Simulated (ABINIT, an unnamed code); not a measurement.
# AlN (P6_3mc): elastic constants by linear response, part 4 of 4

How stiff is AlN (P6_3mc), and how do its ions respond?

ABINIT 10.8.3; DFT LDA, scalar-relativistic, plane waves, PseudoDojo norm-conserving pseudopotentials.

So far. Step 6 (Zone-centre analysis): The rule moves no optical mode by more than 0.1 cm⁻¹. Step 9 (The two compared: ABINIT PseudoDojo and the unnamed code …): At the zone centre the largest difference (acoustic modes at Γ apart) is 0.01 % of the highest mode.

The database entry behind the starting cell differs from later determinations by our own check (inner coordinate u about 0.002 short), so it need not match the best structure at ambient conditions.

### 10. Finite strains in the unnamed code

Finite strains of the cell give the same constants by another road.

input.yaml

```yaml
crystal:
  lattice:
    - [3.0822249607, 0.0, 0.0]
    - [-1.5411124804, 2.6692851162, 0.0]
    - [0.0, 0.0, 4.9336054437]
  atoms:
    - { symbol: Al, position: [0.3333333333, 0.6666666667, -0.0009757855] }
    - { symbol: Al, position: [0.6666666667, 0.3333333333, 0.4990242145] }
    - { symbol: "N", position: [0.3333333333, 0.6666666667, 0.3809757855] }
    - { symbol: "N", position: [0.6666666667, 0.3333333333, 0.8809757855] }
kpoints:
  mp_grid: { grid: [9, 9, 4] }
hamiltonian:
  xc: lda
  pseudopotentials: { kind: nc, accuracy: standard }
scf:
  occupations: { method: fixed }
output:
  forces: true
  stress: true
  eigenvalues: true
basis:
  ecutwfc: 1197.301
elastic:
  mode: relaxed_ion
```

On the command line:

```
dft run input.yaml --threads 4 --pin off --max-ram 16384MiB --backend cpu --events-out ev --progress --plain --runs-dir out
```

Numbers of over 12 decimals in the logs are rounded to 6 here.

The log of the run:

```text
[...]
Crystal: 4 atoms, lattice volume = 40.590 Å³
Basis set: ecut = 1197.301 eV, 3849 PW (Γ)
Bands: 12, of which v1, the nominal top of the filled ones, is band 8 counted from 1 (7 counted from 0)
Symmetry: 12 space group operations
[...]
k-points: 36 of 324 (time reversal used)
[...]
SCF iter   1: F=—  HF=-702.211475 eV  |F-HF|=—  |Δ(HF+E_count)|=         —  Δρ=1.49e-1  dr2=1.05e1  ethr=3.10e-3  ⟨swp⟩=5.0  Hψ=2475  notcnv=0  defer=68
[...]
SCF iter  10: F=-698.991315 eV  HF=-698.991315 eV  |F-HF|=0.00e0  |Δ(HF+E_count)|=  3.41e-13  Δρ=1.34e-9  dr2=2.29e-16  ethr=1.00e-12  ⟨swp⟩=6.4  Hψ=2472  notcnv=0
SCF 1 converged in 10 iterations: F = -698.991315 eV  dr2 = 2.29e-16
relax step   1: F+E_penalty+E_count = -698.99131528 eV  Δ(F+E_penalty+E_count) = +0.000e0 eV  max|allowed force component| = 5.561e-5 eV/Å  Δτ_max = 0.0000 Å  (10 SCF iters, accepted)
[...]
iter 1 solved again at ethr=3.66e-8 eV; its pass at ethr=3.10e-3 eV (dr2=5.85e-6 eV) is discarded
SCF iter   1: F=—  HF=-698.991300 eV  |F-HF|=—  |Δ(HF+E_count)|=         —  Δρ=1.14e-6  dr2=4.18e-10  ethr=3.66e-8  ⟨swp⟩=3.5  Hψ=3878  notcnv=0  defer=72
eigensolver tolerance schedule: the retry pair's looser diagonalisation over-reported the residual by 14014.15 of it (diagonalisation noise at 0.20 of the residual, at the tolerance the schedule requests for it); recorded, not acted on — ethr = c·dr2/N_el stays at c = 1.0e-1
[...]
SCF iter   2: F=—  HF=-698.991315 eV  |F-HF|=—  |Δ(HF+E_count)|=   1.57e-5  Δρ=6.34e-7  dr2=1.43e-10  ethr=2.61e-12  ⟨swp⟩=3.1  Hψ=1011  notcnv=0  defer=63
[...]
SCF iter   5: F=-698.991315 eV  HF=-698.991315 eV  |F-HF|=1.14e-13  |Δ(HF+E_count)|=  2.27e-13  Δρ=1.06e-8  dr2=1.32e-14  ethr=1.00e-12  ⟨swp⟩=5.0  Hψ=1653  notcnv=0
SCF 2 converged in 5 iterations: F = -698.991315 eV  dr2 = 1.32e-14
relax step   2: F+E_penalty+E_count = -698.99131528 eV  Δ(F+E_penalty+E_count) = -1.040e-10 eV  max|allowed force component| = 4.137e-5 eV/Å  Δτ_max = 0.0000 Å  (5 SCF iters, accepted)
[...]
SCF iter   8: F=-698.991315 eV  HF=-698.991315 eV  |F-HF|=1.14e-13  |Δ(HF+E_count)|=  2.27e-13  Δρ=1.43e-8  dr2=7.44e-14  ethr=1.00e-12  ⟨swp⟩=6.9  Hψ=2950  notcnv=0
SCF 3 converged in 8 iterations: F = -698.991315 eV  dr2 = 7.44e-14
Crystal: 4 atoms, lattice volume = 40.428 Å³
Basis set: ecut = 1197.301 eV, 3833 PW (Γ)
Symmetry: 4 space group operations
k-points: 75 of 324 (time reversal used)
[...]
SCF iter   8: F=-698.990339 eV  HF=-698.990339 eV  |F-HF|=1.14e-13  |Δ(HF+E_count)|=  5.68e-13  Δρ=8.71e-9  dr2=2.06e-14  ethr=1.00e-12  ⟨swp⟩=5.0  Hψ=3600  notcnv=0
SCF 4 converged in 8 iterations: F = -698.990339 eV  dr2 = 2.06e-14
relax step   1: F+E_penalty+E_count = -698.99033872 eV  Δ(F+E_penalty+E_count) = +0.000e0 eV  max|allowed force component| = 4.528e-2 eV/Å  Δτ_max = 0.0000 Å  (8 SCF iters, accepted)
[... from here on, the SCF cycles and remarks between the steps are left out ...]
relax step   2: F+E_penalty+E_count = -698.99047529 eV  Δ(F+E_penalty+E_count) = -1.366e-4 eV  max|allowed force component| = 2.023e-2 eV/Å  Δτ_max = 0.0029 Å  (8 SCF iters, accepted)
relax step   3: F+E_penalty+E_count = -698.99050148 eV  Δ(F+E_penalty+E_count) = -2.619e-5 eV  max|allowed force component| = 3.142e-4 eV/Å  Δτ_max = 0.0007 Å  (8 SCF iters, accepted)
relax step   4: F+E_penalty+E_count = -698.99050150 eV  Δ(F+E_penalty+E_count) = -2.662e-8 eV  max|allowed force component| = 6.674e-5 eV/Å  Δτ_max = 0.0000 Å  (6 SCF iters, accepted)
relax step   5: F+E_penalty+E_count = -698.99050151 eV  Δ(F+E_penalty+E_count) = -1.635e-9 eV  max|allowed force component| = 1.330e-6 eV/Å  Δτ_max = 0.0000 Å  (4 SCF iters, accepted)
relax step   1: F+E_penalty+E_count = -698.99107257 eV  Δ(F+E_penalty+E_count) = +0.000e0 eV  max|allowed force component| = 2.244e-2 eV/Å  Δτ_max = 0.0000 Å  (8 SCF iters, accepted)
relax step   2: F+E_penalty+E_count = -698.99111273 eV  Δ(F+E_penalty+E_count) = -4.015e-5 eV  max|allowed force component| = 1.341e-4 eV/Å  Δτ_max = 0.0011 Å  (7 SCF iters, accepted)
relax step   3: F+E_penalty+E_count = -698.99111273 eV  Δ(F+E_penalty+E_count) = -1.132e-9 eV  max|allowed force component| = 2.616e-6 eV/Å  Δτ_max = 0.0000 Å  (5 SCF iters, accepted)
relax step   1: F+E_penalty+E_count = -698.99107384 eV  Δ(F+E_penalty+E_count) = +0.000e0 eV  max|allowed force component| = 2.204e-2 eV/Å  Δτ_max = 0.0000 Å  (8 SCF iters, accepted)
relax step   2: F+E_penalty+E_count = -698.99111311 eV  Δ(F+E_penalty+E_count) = -3.926e-5 eV  max|allowed force component| = 6.194e-4 eV/Å  Δτ_max = 0.0011 Å  (8 SCF iters, accepted)
relax step   3: F+E_penalty+E_count = -698.99111314 eV  Δ(F+E_penalty+E_count) = -3.611e-8 eV  max|allowed force component| = 1.442e-5 eV/Å  Δτ_max = 0.0000 Å  (6 SCF iters, accepted)
relax step   1: F+E_penalty+E_count = -698.99035415 eV  Δ(F+E_penalty+E_count) = +0.000e0 eV  max|allowed force component| = 4.367e-2 eV/Å  Δτ_max = 0.0000 Å  (8 SCF iters, accepted)
relax step   2: F+E_penalty+E_count = -698.99050910 eV  Δ(F+E_penalty+E_count) = -1.549e-4 eV  max|allowed force component| = 1.461e-3 eV/Å  Δτ_max = 0.0022 Å  (8 SCF iters, accepted)
relax step   3: F+E_penalty+E_count = -698.99050922 eV  Δ(F+E_penalty+E_count) = -1.277e-7 eV  max|allowed force component| = 2.773e-5 eV/Å  Δτ_max = 0.0001 Å  (6 SCF iters, accepted)
relax step   1: F+E_penalty+E_count = -698.99034642 eV  Δ(F+E_penalty+E_count) = +0.000e0 eV  max|allowed force component| = 5.395e-2 eV/Å  Δτ_max = 0.0000 Å  (8 SCF iters, accepted)
relax step   2: F+E_penalty+E_count = -698.99056066 eV  Δ(F+E_penalty+E_count) = -2.142e-4 eV  max|allowed force component| = 1.183e-3 eV/Å  Δτ_max = 0.0020 Å  (7 SCF iters, accepted)
relax step   3: F+E_penalty+E_count = -698.99056076 eV  Δ(F+E_penalty+E_count) = -1.047e-7 eV  max|allowed force component| = 1.347e-5 eV/Å  Δτ_max = 0.0000 Å  (6 SCF iters, accepted)
relax step   1: F+E_penalty+E_count = -698.99107527 eV  Δ(F+E_penalty+E_count) = +0.000e0 eV  max|allowed force component| = 2.650e-2 eV/Å  Δτ_max = 0.0000 Å  (8 SCF iters, accepted)
relax step   2: F+E_penalty+E_count = -698.99112760 eV  Δ(F+E_penalty+E_count) = -5.233e-5 eV  max|allowed force component| = 4.067e-5 eV/Å  Δτ_max = 0.0010 Å  (7 SCF iters, accepted)
relax step   1: F+E_penalty+E_count = -698.99107511 eV  Δ(F+E_penalty+E_count) = +0.000e0 eV  max|allowed force component| = 2.543e-2 eV/Å  Δτ_max = 0.0000 Å  (8 SCF iters, accepted)
[...]
relax step   1: F+E_penalty+E_count = -698.99124777 eV  Δ(F+E_penalty+E_count) = +0.000e0 eV  max|allowed force component| = 1.131e-2 eV/Å  Δτ_max = 0.0000 Å  (9 SCF iters, accepted)
relax step   2: F+E_penalty+E_count = -698.99125575 eV  Δ(F+E_penalty+E_count) = -7.979e-6 eV  max|allowed force component| = 3.019e-4 eV/Å  Δτ_max = 0.0004 Å  (7 SCF iters, accepted)
relax step   3: F+E_penalty+E_count = -698.99125575 eV  Δ(F+E_penalty+E_count) = -4.342e-9 eV  max|allowed force component| = 8.892e-5 eV/Å  Δτ_max = 0.0000 Å  (6 SCF iters, accepted)
relax step   4: F+E_penalty+E_count = -698.99125575 eV  Δ(F+E_penalty+E_count) = -5.190e-10 eV  max|allowed force component| = 5.921e-7 eV/Å  Δτ_max = 0.0000 Å  (5 SCF iters, accepted)
relax step   1: F+E_penalty+E_count = -698.99124777 eV  Δ(F+E_penalty+E_count) = +0.000e0 eV  max|allowed force component| = 1.131e-2 eV/Å  Δτ_max = 0.0000 Å  (9 SCF iters, accepted)
relax step   2: F+E_penalty+E_count = -698.99125575 eV  Δ(F+E_penalty+E_count) = -7.984e-6 eV  max|allowed force component| = 6.283e-5 eV/Å  Δτ_max = 0.0004 Å  (7 SCF iters, accepted)
relax step   3: F+E_penalty+E_count = -698.99125575 eV  Δ(F+E_penalty+E_count) = +1.037e-10 eV  max|allowed force component| = 8.742e-5 eV/Å  Δτ_max = 0.0000 Å  (6 SCF iters, rejected (line search))
relax step   4: F+E_penalty+E_count = -698.99125575 eV  Δ(F+E_penalty+E_count) = -4.283e-10 eV  max|allowed force component| = 7.067e-7 eV/Å  Δτ_max = 0.0000 Å  (5 SCF iters, accepted)
relax step   1: F+E_penalty+E_count = -698.99104471 eV  Δ(F+E_penalty+E_count) = +0.000e0 eV  max|allowed force component| = 2.277e-2 eV/Å  Δτ_max = 0.0000 Å  (9 SCF iters, accepted)
relax step   2: F+E_penalty+E_count = -698.99107665 eV  Δ(F+E_penalty+E_count) = -3.194e-5 eV  max|allowed force component| = 1.896e-4 eV/Å  Δτ_max = 0.0007 Å  (9 SCF iters, accepted)
SCF iter   1: F=—  HF=-698.991077 eV  |F-HF|=—  |Δ(HF+E_count)|=         —  Δρ=1.39e-6  dr2=7.90e-10  ethr=5.45e-11  ⟨swp⟩=5.0  Hψ=6358  notcnv=0
[...]
SCF iter   6: F=-698.991077 eV  HF=-698.991077 eV  |F-HF|=3.41e-13  |Δ(HF+E_count)|=  2.27e-13  Δρ=5.91e-9  dr2=5.43e-15  ethr=1.00e-12  ⟨swp⟩=4.0  Hψ=3800  notcnv=0
SCF 53 converged in 6 iterations: F = -698.991077 eV  dr2 = 5.43e-15
relax step   3: F+E_penalty+E_count = -698.99107665 eV  Δ(F+E_penalty+E_count) = -1.938e-9 eV  max|allowed force component| = 7.564e-6 eV/Å  Δτ_max = 0.0000 Å  (6 SCF iters, accepted)
[...]
SCF iter   2: F=-698.991077 eV  HF=-698.991077 eV  |F-HF|=1.14e-13  |Δ(HF+E_count)|=  3.41e-13  Δρ=2.98e-9  dr2=1.35e-15  ethr=1.00e-12  ⟨swp⟩=4.5  Hψ=3873  notcnv=0
SCF 54 converged in 2 iterations: F = -698.991077 eV  dr2 = 1.35e-15
SCF converged after 8 iterations
Free energy (F): -698.991315 eV
[...]
Internal energy: -698.991315 eV  (E = F + TS)
E sigma→0 (E₀):  -698.991315 eV
Fermi energy:    7.135741 eV
[...]
--- Forces (eV/Å), atoms counted from 1 ---
  atom   1  Al    -0.00000000    -0.00000000    -0.00004132
  atom   2  Al     0.00000000     0.00000000    -0.00004132
  atom   3  N     -0.00000000     0.00000000     0.00004132
  atom   4  N     -0.00000000    -0.00000000     0.00004132
  max |Σ_I F_I| component: 1.16e-8 eV/Å
--- Stress (GPa, compression-positive) ---
       -0.001335       0.000000      -0.000000
        0.000000      -0.001335       0.000000
       -0.000000       0.000000      -0.002229
  P = ⅓ Tr σ = -0.0016 GPa (-0.016 kbar)
--- Band table (eV; the first three rows and the last of 36) ---
  k-point 0: bands = [... 4 lower, 6.2427, 6.9074, 6.9074, 7.1357, 11.6267, 13.9355, 17.8352, 18.3150]
  k-point 1: bands = [... 4 lower, 6.3352, 6.3352, 6.8052, 6.8052, 12.5485, 14.0712, 17.4915, 18.2846]
  k-point 2: bands = [... 4 lower, 6.5653, 6.5653, 6.5653, 6.5653, 13.8056, 13.8056, 17.5162, 17.5162]
  k-point 35: bands = [... 4 lower, 3.1202, 3.1202, 6.3211, 6.3211, 14.5379, 14.5379, 15.0263, 15.0263]
--- Elastic constants: 3 strain directions × 4 members + reference (group order 12) ---
  dense FFT box of the reference and of every strained cell: 36×36×60
  strains applied: 11, 33, 23; error gains: componentwise 1.00 (the most a stress slope's error grows in a printed constant), spectral 1.41 (1 for all six strains in a standard setting)
  reference relaxed by the batch: 2 steps; max|allowed force component| 5.56e-5 eV/Å at the deck's positions, 4.14e-5 at the last accepted step, 4.13e-5 by the solve of record
  largest displacement 5.4e-7 Å; the constants are those of the deck's cell at these positions:
  atoms:
    - { symbol: Al, position: [0.333333, 0.666667, -0.000975895] }
    - { symbol: Al, position: [0.666667, 0.333333, 0.499024] }
    - { symbol: N, position: [0.333333, 0.666667, 0.380976] }
    - { symbol: N, position: [0.666667, 0.333333, 0.880976] }
  C = ∂σ_k/∂η_j (tension-positive GPa; Voigt order 11 22 33 23 13 12):
       399.757    141.708    109.817      0.000      0.000      0.000
       141.708    399.757    109.817      0.000      0.000     -0.000
       109.826    109.826    374.368      0.000      0.000     -0.000
         0.000     -0.000     -0.000    117.968     -0.000      0.000
        -0.000     -0.000     -0.000     -0.000    117.968      0.000
         0.000     -0.000     -0.000      0.000      0.000    129.025
  reference stress σ⁰ (GPa):      0.001      0.001      0.002     -0.000      0.000     -0.000
  C* (energy form; C + prestress term) asymmetry max|C*_kj − C*_jk| = 9.936e-3 GPa — a small one proves nothing (zero by symmetry where the batch's group is 432, −43m or m−3m); a large one is finite-difference/SCF noise where every solve meets its electron count
  moduli (Voigt/Reuss/Hill, GPa): K = 210.73/209.87/210.30   G = 127.16/126.47/126.82   E = 316.77   ν = 0.249
  mechanically stable: yes (min eigenvalue of sym C = 117.97 GPa)
  strain η (Voigt 11):  stress-route row diagonal C_11 = 399.76 GPa, energy-path curvature d²(F+E_count+ΔE)/dδ²/Ω₀ = 399.73 GPa
    cells at ±δ against ±2δ: C31 109.82 and 109.81 GPa, apart by 0.00 % of the column's largest entry
         δ    σ_11 (GPa)             F (eV)   n_scf  n_hpsi   n_pw
    -4.000e-3      -1.6128        -698.9905015       2    9161   3833   relax 5 steps, max|allowed force component| 1.33e-6 eV/Å
    -2.000e-3      -0.8021        -698.9911127       2    9107   3833   relax 3 steps, max|allowed force component| 2.62e-6 eV/Å
     2.000e-3       0.7970        -698.9911131       2    9118   3849   relax 3 steps, max|allowed force component| 1.44e-5 eV/Å
     4.000e-3       1.5853        -698.9905092       2    9201   3857   relax 3 steps, max|allowed force component| 2.77e-5 eV/Å
[...]
δ    σ_33 (GPa)             F (eV)   n_scf  n_hpsi   n_pw
    -4.000e-3      -1.4927        -698.9905608       2    4373   3825   relax 3 steps, max|allowed force component| 1.35e-5 eV/Å
    -2.000e-3      -0.7456        -698.9911276       2    4406   3849   relax 2 steps, max|allowed force component| 4.07e-5 eV/Å
     2.000e-3       0.7518        -698.9911245       2    4450   3849   relax 3 steps, max|allowed force component| 2.68e-6 eV/Å
     4.000e-3       1.5015        -698.9905534       2    4387   3857   relax 3 steps, max|allowed force component| 8.56e-6 eV/Å
[...]
δ    σ_23 (GPa)             F (eV)   n_scf  n_hpsi   n_pw
    -4.000e-3      -0.4718        -698.9910766       2   11994   3838   relax 3 steps, max|allowed force component| 5.00e-5 eV/Å
    -2.000e-3      -0.2359        -698.9912558       2   11910   3841   relax 4 steps, max|allowed force component| 5.92e-7 eV/Å
     2.000e-3       0.2359        -698.9912558       2   11601   3841   relax 4 steps, max|allowed force component| 7.07e-7 eV/Å
     4.000e-3       0.4718        -698.9910766       2   11547   3838   relax 3 steps, max|allowed force component| 7.56e-6 eV/Å
```

Run time: 3.4 min. Hardware: 4 threads of Intel Xeon Platinum 8175M at 2.50GHz (Skylake/Cascade Lake), shared host; peak memory 0.59 GiB; 13 min of CPU time.

Read from the output:

- pressure: -0.001633 GPa

The Voigt bulk modulus by finite strains is 210.7 GPa.

### 11. Side by side

The two runs side by side. Further quantities:

```
 quantity  ABINIT  unnamed
C11 (GPa)   399.8   399.8
C12 (GPa)   141.7   141.7
C13 (GPa)   109.8   109.8
C22 (GPa)   399.8   399.8
C23 (GPa)   109.8   109.8
C33 (GPa)   374.4   374.4
C44 (GPa)     118     118
C55 (GPa)     118     118
C66 (GPa)     129     129
```

### 12. Results

```yaml
space_group_after_relaxation: P6_3mc
volume_per_atom: 10.1 Å³
highest_optical_zone_centre_mode_no_lo_to_term: 735.8 cm⁻¹
lowest_optical_zone_centre_mode: 241.5 cm⁻¹
highest_mode_moved_by_the_lo_to_term: 920.6 cm⁻¹
mean_high_frequency_dielectric_constant: 4.42
largest_born_charge_in_size_third_of_the_trace: 2.56 e
mean_static_dielectric_constant: 8.38
c11_c33_c44_c12_relaxed_ions: 399.8, 374.4, 118.0, 141.7 GPa
imaginary_optical_modes_at_the_zone_centre_no_q_mesh_in_this_session: none
largest_difference_from_dft_pseudodojo: 0.11 cm⁻¹
```

AlN (P6_3mc) has a bulk modulus of 210.7 GPa (Voigt mean, relaxed ions). Its largest piezoelectric constant is 1.7 C/m² in size. At the LDA level the optical modes of AlN (P6_3mc) at the zone centre (no LO-TO term) run from 242 to 736 cm⁻¹. Along the directions run, the highest mode that the macroscopic field moves lies at 921 cm⁻¹. Lattice motion raises the mean dielectric constant from 4.422 to 8.384. Letting the ions relax under strain lowers the stiffness by up to 100 GPa. Strain response and finite strains agree within 0.0 % of the largest constant. The Born charge of Al is 2.562 e against a formal charge of +3, somewhat under it. ABINIT PseudoDojo and the unnamed code, PseudoDojo agree to 0.11 cm⁻¹ (0.01 % of the highest mode compared) on all solved modes but the acoustic ones at Γ, without the LO-TO term. These are harmonic frequencies at zero temperature: anharmonic shifts and linewidths and thermal expansion are left out. The unnamed code's log warns that force constants on this k mesh are to be taken as unconverged.

[Host names and launcher messages were left out of these logs when they were recorded.]

[Logs are printed without paths, hosts, clocks, repeated set-up lines and the standing remarks that a program may print on its own settings, such as how far it seeks lower states.]

[Hosts, paths, dates, database ids (printed as entryN), source tags and the programs' standing remarks are cut or masked in the printed files.]
